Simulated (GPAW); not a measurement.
# SnO2 (Cassiterite): convergence and level of theory in optics, part 2 of 2

Settings are changed, step by step, from a base run on SnO2 (Cassiterite).

GPAW 26.7.0; DFT, PBE, plane-wave PAW (GPAW data sets), scalar-relativistic, RPA, optical limit.

So far, electronic dielectric constant ε∞, mean over x, y and z (by symmetry where fewer were run): step 4 (dielectric function, RPA) 4.25.

## 7. Bootstrap kernel with scissors of 1 eV (continued)

The Im ε has structure finer than the step of the table below, so its rows give means over 0.5 eV, whole bins alone (the curve runs from 0 to 24.7 eV). Peaks (eV: height): base run 2.06: 1.23, 3.38: 1.65, 6.44: 3.39, 6.87: 4.10, 9.75: 4.12, 14.22: 3.86; bootstrap kernel with scissors of 1 eV 3.06: 2.19, 3.72: 2.49, 4.38: 2.87, 7.38: 5.63, 7.79: 6.14, 10.38: 4.78, 14.87: 3.82.

The runs together. The Im ε by photon energy; means over each step:

```
photon energy (eV)  base run  bootstrap kernel with scissors of 1 eV
               0.5    0.0109                                 0.00827
               1.0    0.0270                                  0.0180
               1.5    0.0766                                  0.0316
               2.0     0.621                                  0.0568
               2.5     0.553                                   0.148
               3.0      1.02                                    1.13
               3.5      1.40                                    1.07
               4.0      1.14                                    1.87
               4.5      1.25                                    2.41
               5.0      1.50                                    1.92
               5.5      1.71                                    2.17
               6.0      2.28                                    2.66
               6.5      3.09                                    3.16
               7.0      3.90                                    4.21
               7.5      3.00                                    5.15
               8.0      2.50                                    5.20
               8.5      2.13                                    3.52
               9.0      3.29                                    3.09
               9.5      3.92                                    2.98
              10.0      3.89                                    4.56
              10.5      3.21                                    4.65
              11.0      2.82                                    3.97
              11.5      2.45                                    3.11
              12.0      2.44                                    2.69
              12.5      2.26                                    2.46
              13.0      2.52                                    2.46
              13.5      2.94                                    2.38
              14.0      3.75                                    2.73
              14.5      3.53                                    3.18
              15.0      2.73                                    3.60
              15.5      2.49                                    2.90
              16.0      2.10                                    2.21
              16.5      2.04                                    2.02
              17.0      1.76                                    1.74
              17.5      1.67                                    1.66
              18.0      1.44                                    1.45
              18.5      1.11                                    1.38
              19.0      1.11                                    1.16
              19.5      1.04                                   0.925
              20.0     0.853                                   0.945
              20.5     0.806                                   0.882
              21.0     0.958                                   0.729
              21.5     0.848                                   0.717
              22.0     0.978                                   0.851
              22.5     0.792                                   0.755
              23.0     0.788                                   0.860
              23.5     0.835                                   0.691
              24.0     0.695                                   0.700
```

ε∞ along x goes from 4.15 to 4.53, at about the same cost with the bands' step included (this step alone took 24 s, against 24 s). Kernel and scissors change together here, so their effects are mixed. The two runs hold different numbers of directions, so their times don't compare closely.

## 8. Broadening, 0.02 eV

The broadening is typed; it stands in for lifetimes and for the finite mesh, and it sets peak heights.

This step: DFT, PBE, plane-wave PAW (GPAW data sets), scalar-relativistic, RPA, optical limit (GPAW 26.7.0).

File df.py:

```python
from gpaw.response.df import DielectricFunction

df = DielectricFunction('full.gpw', frequencies={'type': 'nonlinear', 'domega0': 0.03, 'omega2': 8},
                        ecut=30,
                        eta=0.02,
                        nbands=51,
                        txt='df.txt')
for direction in ['x']:
    df.get_dielectric_function(xc='RPA', direction=direction, filename=f'df_{direction}.csv')
```

The run is started by

```bash
OMP_NUM_THREADS=1 python df.py
```

Elapsed: 24 s, on 1 thread of Arm Neoverse V1, shared host; peak memory 0.26 GiB.

This step gave:

- electronic dielectric constant ε∞ along x: 4.154

The Im ε has structure finer than the step of the table below, so its rows give means over 1 eV, whole bins alone (the curve runs from 0 to 24.7 eV). Peaks (eV: height): base run 2.1: 1.23, 3.4: 1.65, 6.4: 3.39, 6.9: 4.10, 9.8: 4.12, 14.2: 3.86; broadening, 0.02 eV 6.4: 4.41, 6.8: 5.24, 7.2: 4.78, 8.9: 4.38, 9.4: 4.54, 9.8: 4.72, 10.2: 5.06.

The runs together. Im ε against photon energy; means over each step:

| photon energy (eV) | base run | broadening, 0.02 eV |
| --- | --- | --- |
| 1 | 0.0299 | 0.00603 |
| 2 | 0.411 | 0.380 |
| 3 | 1.10 | 1.18 |
| 4 | 1.20 | 1.18 |
| 5 | 1.42 | 1.33 |
| 6 | 2.42 | 2.55 |
| 7 | 3.54 | 3.67 |
| 8 | 2.46 | 2.39 |
| 9 | 3.12 | 3.14 |
| 10 | 3.77 | 3.88 |
| 11 | 2.83 | 2.84 |
| 12 | 2.38 | 2.34 |
| 13 | 2.52 | 2.49 |
| 14 | 3.58 | 3.72 |
| 15 | 2.84 | 2.85 |
| 16 | 2.18 | 2.18 |
| 17 | 1.80 | 1.79 |
| 18 | 1.42 | 1.42 |
| 19 | 1.09 | 1.07 |
| 20 | 0.879 | 0.858 |
| 21 | 0.905 | 0.908 |
| 22 | 0.905 | 0.913 |
| 23 | 0.793 | 0.786 |
| 24 | 0.710 | 0.701 |

ε∞ along x stays at 4.15, at about the same cost with the bands' step included (this step alone took 24 s, against 24 s). The two runs hold different numbers of directions, so their times don't compare closely.

## 9. The ladder

Times include the step that made the bands; memory is that of the last step alone.

Times are for 1 thread of Arm Neoverse V1, shared host. The series side by side:

```
no.                                                 run  electronic dielectric constant ε∞ along x     time  memory (GiB)
  1                            dielectric function, RPA                                      4.153  2.8 min          0.26
  2  long-range kernel, α = 0.8 with scissors of 0.5 eV                                      4.629  2.8 min          0.26
  3                                    scissors of 2 eV                                      3.492  2.8 min          0.26
  4              bootstrap kernel with scissors of 1 eV                                      4.534  2.8 min          0.26
  5                                 broadening, 0.02 eV                                      4.154  2.8 min          0.26
```

## 10. Outcome

| Property | Result |
| --- | --- |
| electronic dielectric constant ε∞, mean over x, y and z (by symmetry where fewer were run) (RPA) | 4.25 |

In words: ε∞ moves most in “scissors of 2 eV, E ∥ x” (-16 %), “long-range kernel, α = 0.8 with scissors of 0.5 eV, E ∥ x” (+11 %) and “bootstrap kernel with scissors of 1 eV, E ∥ x” (+9 %). It changes by under 1 % in “broadening, 0.02 eV, E ∥ x”. On the mesh the gap is 1.28 eV and the least direct gap 1.28 eV. Across the runs of step 9 the electronic dielectric constant ε∞ along x runs from 3.49 (scissors of 2 eV) to 4.63 (long-range kernel, α = 0.8 with scissors of 0.5 eV). In the base spectrum excitons and phonon-assisted transitions are missing; PBE gaps are as a rule too small, which pulls the onset down and ε∞ up. Long-range and bootstrap kernels model the attraction of electron and hole only roughly. Spin-orbit coupling is left out although heavy atoms are present. The curves end at 25 eV, about where the summed bands run out. In this version of GPAW the matrix elements of the optical limit are incomplete, which can lower ε − 1 by up to a tenth where first-row anions or d states rule, and shift it by more in d metals. In the base run the sum runs over mesh points 0.25 Å⁻¹ apart with no interpolation, so peaks are partly noise of the mesh; over so small a direct gap single mesh points weigh heavily, so ε∞, n and their changes from run to run can be far off.

[Machine, clock and banner lines and Python warnings are left out of the logs.]

[Logs are printed without paths, hosts, clocks, repeated set-up lines and the standing remarks that a program may print on its own settings, such as how far it seeks lower states.]

[Hosts, paths, dates, database ids (printed as entryN), source tags and the programs' standing remarks are cut or masked in the printed files.]
